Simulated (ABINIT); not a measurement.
## GaP (P6_3mc): making up for missing bands

Can a closure trick stand in for empty bands in GW on GaP (P6_3mc)?

Main program and level: ABINIT 10.8.3; LDA and many-body steps on it, plane waves.

## 1. Starting point

It takes space group P6_3mc (No. 186, hexagonal). Conventional cell: a = 3.842 Å, b = 3.842 Å, c = 6.333 Å, α = 90.00°, β = 90.00°, γ = 120.00°. Ga has 4 P at 2.36 to 2.37 Å nearest. Nearest to P lie 4 Ga at 2.36 to 2.37 Å. Farther neighbours are not listed.

The cell and positions are those that the Materials Project relaxed with its own functionals (PBE, PBE+U or r2SCAN), kept fixed. This is not the form that GaP usually takes at ambient conditions.

## 2. Empty states on the mesh, 3×3×2 mesh, 150 bands

This step: ABINIT 10.8.3; DFT, LDA, plane waves, norm-conserving pseudopotentials.

The sums over transitions need many empty states on a uniform mesh; this step solves for them.

The input, run.abi:

```
acell 3*1.0 Angstrom
rprim 
  3.841718884622 -0.000000000005 0.000000000000
  -1.920859442307 3.327026148284 0.000000000000
  0.000000000000 0.000000000000 6.332932730000
ntypat 2
znucl 31 15
natom 4
typat 1 1 2 2
xred 
  0.666666666667 0.333333333333 0.500054490000
  0.333333333333 0.666666666667 0.000054490000
  0.666666666667 0.333333333333 0.873945510000
  0.333333333333 0.666666666667 0.373945510000
pp_dirpath "pseudos"
pseudos "Ga.upf, P.upf"
ecut 45
ngkpt 3 3 2
nshiftk 1
shiftk 0 0 0
kptopt 1
chksymbreak 0
iscf -2
irdden 1
istwfk *1
nband 150
nbdbuf 12
tolwfr 1e-09
nstep 60
prtvol 0
indata_prefix "in"
outdata_prefix "out"
tmpdata_prefix "tmp"
```

Started as:

```sh
OMP_NUM_THREADS=1 mpirun -n 4 abinit run.abi > log
```

Numbers of over 12 decimals in the logs are rounded to 6 here.

The log of the run:

```text
.Version 10.8.3 of ABINIT. v10.8.2 released Aug 2026.

 Symmetries : space group P6_3 m c (#186); Bravais hP (primitive hexag.)
[... echo of the input left out ...]
== DATASET  1 ==================================================================
-   mpi_nproc: 4, omp_nthreads: 1 (-1 if OMP is not activated)

--- !DatasetInfo
iteration_state: {dtset: 1, }
dimensions: {natom: 4, nkpt: 6, mband: 150, nsppol: 1, nspinor: 1, nspden: 1, mpw: 7893, }
cutoff_energies: {ecut:  45.0, pawecutdg:  -1.0, }
[...]
2.36454    2.39061    2.39080    2.40121    2.40379    2.40379    2.42725    2.42725
   2.43869    2.43869    2.52875    2.53634    2.55222    2.55223    2.55562    2.55562
   2.56823    2.56825    2.56833    2.59174    2.59239    2.59258
 prteigrs : prtvol=0 or 1, do not print more k-points.

== END DATASET(S) ==============================================================
================================================================================

 -outvars: echo values of variables after computation  --------
            nband         150
             nkpt           6
          spgroup         186
 [... the other variables as echoed above ...]

 Calculation completed.
```

Run time: 2.3 min. Hardware: 4 MPI ranks of Intel Xeon Platinum 8488C (Sapphire Rapids), shared host; peak memory 0.48 GiB; 9.3 min of CPU time.

This step gave:

```yaml
gap: 1.189 eV
k_of_the_valence_top: 0, 0, 0
k_of_the_conduction_bottom: 0, 0, 0
least_direct_gap: 1.189 eV
k_points_computed: 6
lowest_point_of_the_top_converged_band_above_the_valence_top: 61.1824 eV
```

On this mesh the gap is 1.189 eV.

The density comes from a self-consistent run that is not shown.

## 3. Screening, 3×3×2 mesh, 138 bands, screening to 152.4 eV

The RPA dielectric matrix is built and inverted for each q.

This step: RPA screening on LDA, plane waves, norm-conserving pseudopotentials.

run.abi: that of step 2 with these lines changed.

```diff
@@ -22,10 +22,11 @@
 chksymbreak 0
-iscf -2
-irdden 1
 istwfk *1
-nband 150
-nbdbuf 12
-tolwfr 1e-09
-nstep 60
-prtvol 0
+occopt 1
+irdwfk 1
+optdriver 3
+nband 138
+ecuteps 5.6
+inclvkb 2
+awtr 1
+symchi 1
 indata_prefix "in"
```

The log of the run:

```text
.Version 10.8.3 of ABINIT. v10.8.2 released Aug 2026.

 Symmetries : space group P6_3 m c (#186); Bravais hP (primitive hexag.)
[... echo of the input left out ...]
== DATASET  1 ==================================================================
-   mpi_nproc: 4, omp_nthreads: 1 (-1 if OMP is not activated)

--- !DatasetInfo
iteration_state: {dtset: 1, }
dimensions: {natom: 4, nkpt: 6, mband: 138, nsppol: 1, nspinor: 1, nspden: 1, mpw: 7893, }
cutoff_energies: {ecut:  45.0, pawecutdg:  -1.0, }
electrons: {nelect:   5.20000000E+01, charge:   0.00000000E+00, occopt:   1.00000000E+00, tsmear:   1.00000000E-02, }

 SCREENING: Calculation of the susceptibility and dielectric matrices

 Based on a program developped by R.W. Godby, V. Olevano, G. Onida, and L. Reining.
 Incorporated in ABINIT by V. Olevano, G.-M. Rignanese, and M. Torrent.
.Using double precision arithmetic ; gwpc =  8

[... cell and pseudopotentials left out ...]
--------------------------------------------------------------------------------

 ==== K-mesh for the wavefunctions ====
 Number of points in the irreducible wedge :     6
[... list of points left out ...]
 Together with 12 symmetry operations and time-reversal symmetry
 yields    18 points in the full Brillouin Zone.

 ==== Q-mesh for the screening function ====
 Number of points in the irreducible wedge :     6
[... list of points left out ...]
 Together with 12 symmetry operations and time-reversal symmetry
 yields    18 points in the full Brillouin Zone.

 setmesh: FFT mesh size selected  =    25x   25x   50
          total number of points  =        31250

 vcoul_init : cutoff-mode = AUXILIARY_FUNCTION
 q-points for optical limit:   1
     1)      0.000010    0.000020    0.000030

- screening: taking advantage of time-reversal symmetry
- Maximum band index for partially occupied states nbvw = 26
- Remaining bands to be divided among processors   nbcw = 112
- Number of bands treated by each node ~28

 Number of electrons calculated from density =   52.0000; Expected =   52.0000
 average of density, n =  0.095196
 r_s =    1.3586
 omega_plasma =   29.7622 [eV]

 calculating chi0 at frequencies [eV] :
  1    0.000000E+00    0.000000E+00
  2    0.000000E+00    2.976224E+01

--------------------------------------------------------------------------------
  q-point number  1        q = ( 0.000000, 0.000000, 0.000000) [r.l.u.]
--------------------------------------------------------------------------------
[... chi0 elements left out ...]
 For q-point:  0.000010 0.000020 0.000030
  dielectric constant =  21.6333
  dielectric constant without local fields =  23.6218

  Average fulfillment of the sum rule on Im[epsilon] for q-point    1 :     38.22  [%]
[... wings left out ...]
  q-point number  2        q = ( 0.333333, 0.000000, 0.000000) [r.l.u.]
--------------------------------------------------------------------------------
[... chi0 elements left out ...]
  Average fulfillment of the sum rule on Im[epsilon] for q-point    2 :     40.45  [%]

 [... 4 further q-points ...]
```

It took 77 s on 4 MPI ranks; peak memory 1.2 GiB.

This step gave:

```
ε∞ with local fields, on this mesh, along the program's q direction : 21.63
the same without local fields                                       : 23.62
plasma frequency                                                    : 29.76 eV
plane waves in the screening matrix                                 : 337
```

Local fields lower ε∞ by 8 %. On a Γ-centred mesh this coarse the value itself is usually too large, while a short band sum pulls it down.

## 4. 138 bands

The self-energy is evaluated for the states that the input lists, and the levels follow from it, in one-shot runs by the linearised quasiparticle equation.

This step: G0W0 on LDA, plane waves, norm-conserving pseudopotentials.

run.abi: that of step 3 with these lines changed.

```diff
@@ -25,8 +25,15 @@
 irdwfk 1
-optdriver 3
+optdriver 4
 nband 138
+gwcalctyp 0
+ecutsigx 45
+symsigma 1
+nkptgw 1
+kptgw 
+  0.0000000000 0.0000000000 0.0000000000
+bdgw 
+  25 28
 ecuteps 5.6
-inclvkb 2
-awtr 1
-symchi 1
+irdscr 1
+ppmodel 1
 indata_prefix "in"
```

The log of the run:

```text
.Version 10.8.3 of ABINIT. v10.8.2 released Aug 2026.

 Symmetries : space group P6_3 m c (#186); Bravais hP (primitive hexag.)
[... echo of the input left out ...]
== DATASET  1 ==================================================================
-   mpi_nproc: 4, omp_nthreads: 1 (-1 if OMP is not activated)

--- !DatasetInfo
iteration_state: {dtset: 1, }
dimensions: {natom: 4, nkpt: 6, mband: 138, nsppol: 1, nspinor: 1, nspden: 1, mpw: 7893, }
cutoff_energies: {ecut:  45.0, pawecutdg:  -1.0, }
electrons: {nelect:   5.20000000E+01, charge:   0.00000000E+00, occopt:   1.00000000E+00, tsmear:   1.00000000E-02, }

 SIGMA: Calculation of the GW corrections

 Based on a program developped by R.W. Godby, V. Olevano, G. Onida, and L. Reining.
 Incorporated in ABINIT by V. Olevano, G.-M. Rignanese, and M. Torrent.
.Using double precision arithmetic ; gwpc =  8

[... cell and pseudopotentials left out ...]
--------------------------------------------------------------------------------

 ==== K-mesh for the wavefunctions ====
 Number of points in the irreducible wedge :     6
[... list of points left out ...]
 Together with 12 symmetry operations and time-reversal symmetry
 yields    18 points in the full Brillouin Zone.

 ==== Q-mesh for screening function ====
 Number of points in the irreducible wedge :     6
[... list of points left out ...]
 Together with 12 symmetry operations and time-reversal symmetry
 yields    18 points in the full Brillouin Zone.

 vcoul_init : cutoff-mode = AUXILIARY_FUNCTION
 q-points for optical limit:   1
     1)      0.000010    0.000020    0.000030
 setmesh: FFT mesh size selected  =    45x   45x   80
          total number of points  =       162000

 Number of electrons calculated from density =   52.0000; Expected =   52.0000
 average of density, n =  0.095196
 r_s =    1.3586
 omega_plasma =   29.7622 [eV]

 === KS Band Gaps ===
  >>>> For spin  1
   Minimum direct gap =   1.1884 [eV], located at k-point      :   0.0000  0.0000  0.0000
   Fundamental gap    =   1.1884 [eV], Top of valence bands at :   0.0000  0.0000  0.0000
                                       Bottom of conduction at :   0.0000  0.0000  0.0000
 SIGMA fundamental parameters:
 PLASMON POLE MODEL  1
 number of plane-waves for SigmaX                 7825
 number of plane-waves for SigmaC and W            337
 number of plane-waves for wavefunctions          7825
 number of bands                                   138
 number of independent spin polarizations            1
 number of spinorial components                      1
 number of k-points in IBZ                           6
 number of q-points in IBZ                           6
 number of symmetry operations                      12
 number of k-points in BZ                           18
 number of q-points in BZ                           18
 number of frequencies for dSigma/dE                 9
 frequency step for dSigma/dE [eV]                0.25
 number of omega for Sigma on real axis              0
 max omega for Sigma on real axis  [eV]           0.00
 zcut for avoiding poles [eV]                     0.10

 EPSILON^-1 parameters (SCR file):
 dimension of the eps^-1 matrix on file            337
 dimension of the eps^-1 matrix used               337
 number of plane-waves for wavefunctions          7825
 number of bands                                   138
 number of q-points in IBZ                           6
 number of frequencies                               2
 number of real frequencies                          1
 number of imag frequencies                          1

 matrix elements of self-energy operator (all in [eV])

 Perturbative Calculation

--- !SelfEnergy_ee
iteration_state: {dtset: 1, }
kpoint     : [   0.000,    0.000,    0.000, ]
spin       : 1
KS_gap     :    1.188
QP_gap     :    2.199
Delta_QP_KS:    1.010
data: !SigmaeeData |
     Band     E0 <VxcDFT>   SigX SigC(E0)      Z dSigC/dE  Sig(E)    E-E0       E
       25   5.178 -13.249 -15.208   1.462   0.782  -0.279 -13.637  -0.388   4.790
       26   5.178 -13.249 -15.208   1.462   0.782  -0.279 -13.637  -0.388   4.790
       27   6.366 -12.238  -7.446  -4.012   0.797  -0.254 -11.616   0.622   6.988
       28   6.783 -13.132  -8.164  -4.090   0.790  -0.266 -12.439   0.693   7.476

== END DATASET(S) ==============================================================
================================================================================

 -outvars: echo values of variables after computation  --------
           etotal      0.0000000000E+00
            nband         138
             nkpt           6
          spgroup         186
 [... the other variables as echoed above ...]

 Calculation completed.
```

It took 16 s on 4 MPI ranks; peak memory 1.1 GiB; 63 s of CPU time.

This step gave:

| Property | Result |
| --- | --- |
| G0W0 gap on the points computed | 2.198 eV |
| starting gap on the mesh | 1.189 eV |
| k of the valence top | 0, 0, 0 |
| k of the conduction bottom | 0, 0, 0 |
| Z at the valence top | 0.782 |
| Z at the conduction bottom | 0.797 |
| least direct G0W0 gap on the computed points | 2.198 eV |

The gap on the mesh goes from 1.19 eV to 2.20 eV, a correction of +1.01 eV.

## 5. Screening, 3×3×2 mesh, 36 bands, screening to 152.4 eV

This step: RPA screening on LDA, plane waves, norm-conserving pseudopotentials.

run.abi: that of step 4 with these lines changed.

```diff
@@ -25,15 +25,8 @@
 irdwfk 1
-optdriver 4
-nband 138
-gwcalctyp 0
-ecutsigx 45
-symsigma 1
-nkptgw 1
-kptgw 
-  0.0000000000 0.0000000000 0.0000000000
-bdgw 
-  25 28
+optdriver 3
+nband 36
 ecuteps 5.6
-irdscr 1
-ppmodel 1
+inclvkb 2
+awtr 1
+symchi 1
 indata_prefix "in"
```

The log of the run:

```text
.Version 10.8.3 of ABINIT. v10.8.2 released Aug 2026.

 Symmetries : space group P6_3 m c (#186); Bravais hP (primitive hexag.)
[... echo of the input left out ...]
== DATASET  1 ==================================================================
-   mpi_nproc: 4, omp_nthreads: 1 (-1 if OMP is not activated)

--- !DatasetInfo
iteration_state: {dtset: 1, }
dimensions: {natom: 4, nkpt: 6, mband: 36, nsppol: 1, nspinor: 1, nspden: 1, mpw: 7893, }
cutoff_energies: {ecut:  45.0, pawecutdg:  -1.0, }
electrons: {nelect:   5.20000000E+01, charge:   0.00000000E+00, occopt:   1.00000000E+00, tsmear:   1.00000000E-02, }

 SCREENING: Calculation of the susceptibility and dielectric matrices

 Based on a program developped by R.W. Godby, V. Olevano, G. Onida, and L. Reining.
 Incorporated in ABINIT by V. Olevano, G.-M. Rignanese, and M. Torrent.
.Using double precision arithmetic ; gwpc =  8

[... cell and pseudopotentials left out ...]
--------------------------------------------------------------------------------

 ==== K-mesh for the wavefunctions ====
 Number of points in the irreducible wedge :     6
[... list of points left out ...]
 Together with 12 symmetry operations and time-reversal symmetry
 yields    18 points in the full Brillouin Zone.

 ==== Q-mesh for the screening function ====
 Number of points in the irreducible wedge :     6
[... list of points left out ...]
 Together with 12 symmetry operations and time-reversal symmetry
 yields    18 points in the full Brillouin Zone.

 setmesh: FFT mesh size selected  =    25x   25x   50
          total number of points  =        31250

 vcoul_init : cutoff-mode = AUXILIARY_FUNCTION
 q-points for optical limit:   1
     1)      0.000010    0.000020    0.000030

- screening: taking advantage of time-reversal symmetry
- Maximum band index for partially occupied states nbvw = 26
- Remaining bands to be divided among processors   nbcw = 10
- Number of bands treated by each node ~2

 Number of electrons calculated from density =   52.0000; Expected =   52.0000
 average of density, n =  0.095196
 r_s =    1.3586
 omega_plasma =   29.7622 [eV]

 calculating chi0 at frequencies [eV] :
  1    0.000000E+00    0.000000E+00
  2    0.000000E+00    2.976224E+01

--------------------------------------------------------------------------------
  q-point number  1        q = ( 0.000000, 0.000000, 0.000000) [r.l.u.]
--------------------------------------------------------------------------------
[... chi0 elements left out ...]
 For q-point:  0.000010 0.000020 0.000030
  dielectric constant =  21.2797
  dielectric constant without local fields =  23.4789

  Average fulfillment of the sum rule on Im[epsilon] for q-point    1 :     10.59  [%]
[... wings left out ...]
  q-point number  2        q = ( 0.333333, 0.000000, 0.000000) [r.l.u.]
--------------------------------------------------------------------------------
[... chi0 elements left out ...]
  Average fulfillment of the sum rule on Im[epsilon] for q-point    2 :     15.83  [%]

 [... 4 further q-points ...]
```

It took 14 s on 4 MPI ranks; peak memory 0.87 GiB.

This step gave:

```
ε∞ with local fields, on this mesh, along the program's q direction : 21.28
the same without local fields                                       : 23.48
plasma frequency                                                    : 29.76 eV
plane waves in the screening matrix                                 : 337
```

(Part 1 of 2 ends here.)

[Paths, hosts, dates, memory and timing lines, banners, echoed tables and standing remarks are left out of the program output.]

[Logs are printed without paths, hosts, clocks, repeated set-up lines and the standing remarks that a program may print on its own settings, such as how far it seeks lower states.]

[Runs of the session that timed out or met a known fault of the program may be left out.]

[Hosts, paths, dates, database ids (printed as entryN), source tags and the programs' standing remarks are cut or masked in the printed files.]

[G0W0 gaps are taken among the corrected bands and points alone; a level outside them can change the order at an edge.]

[Where the unnamed code stands beside ABINIT at settings called matched, ABINIT's density can come from a denser mesh and the files from another edition; pairs whose starting gaps differed by over 0.03 eV were left out, so agreement reads better than it is.]
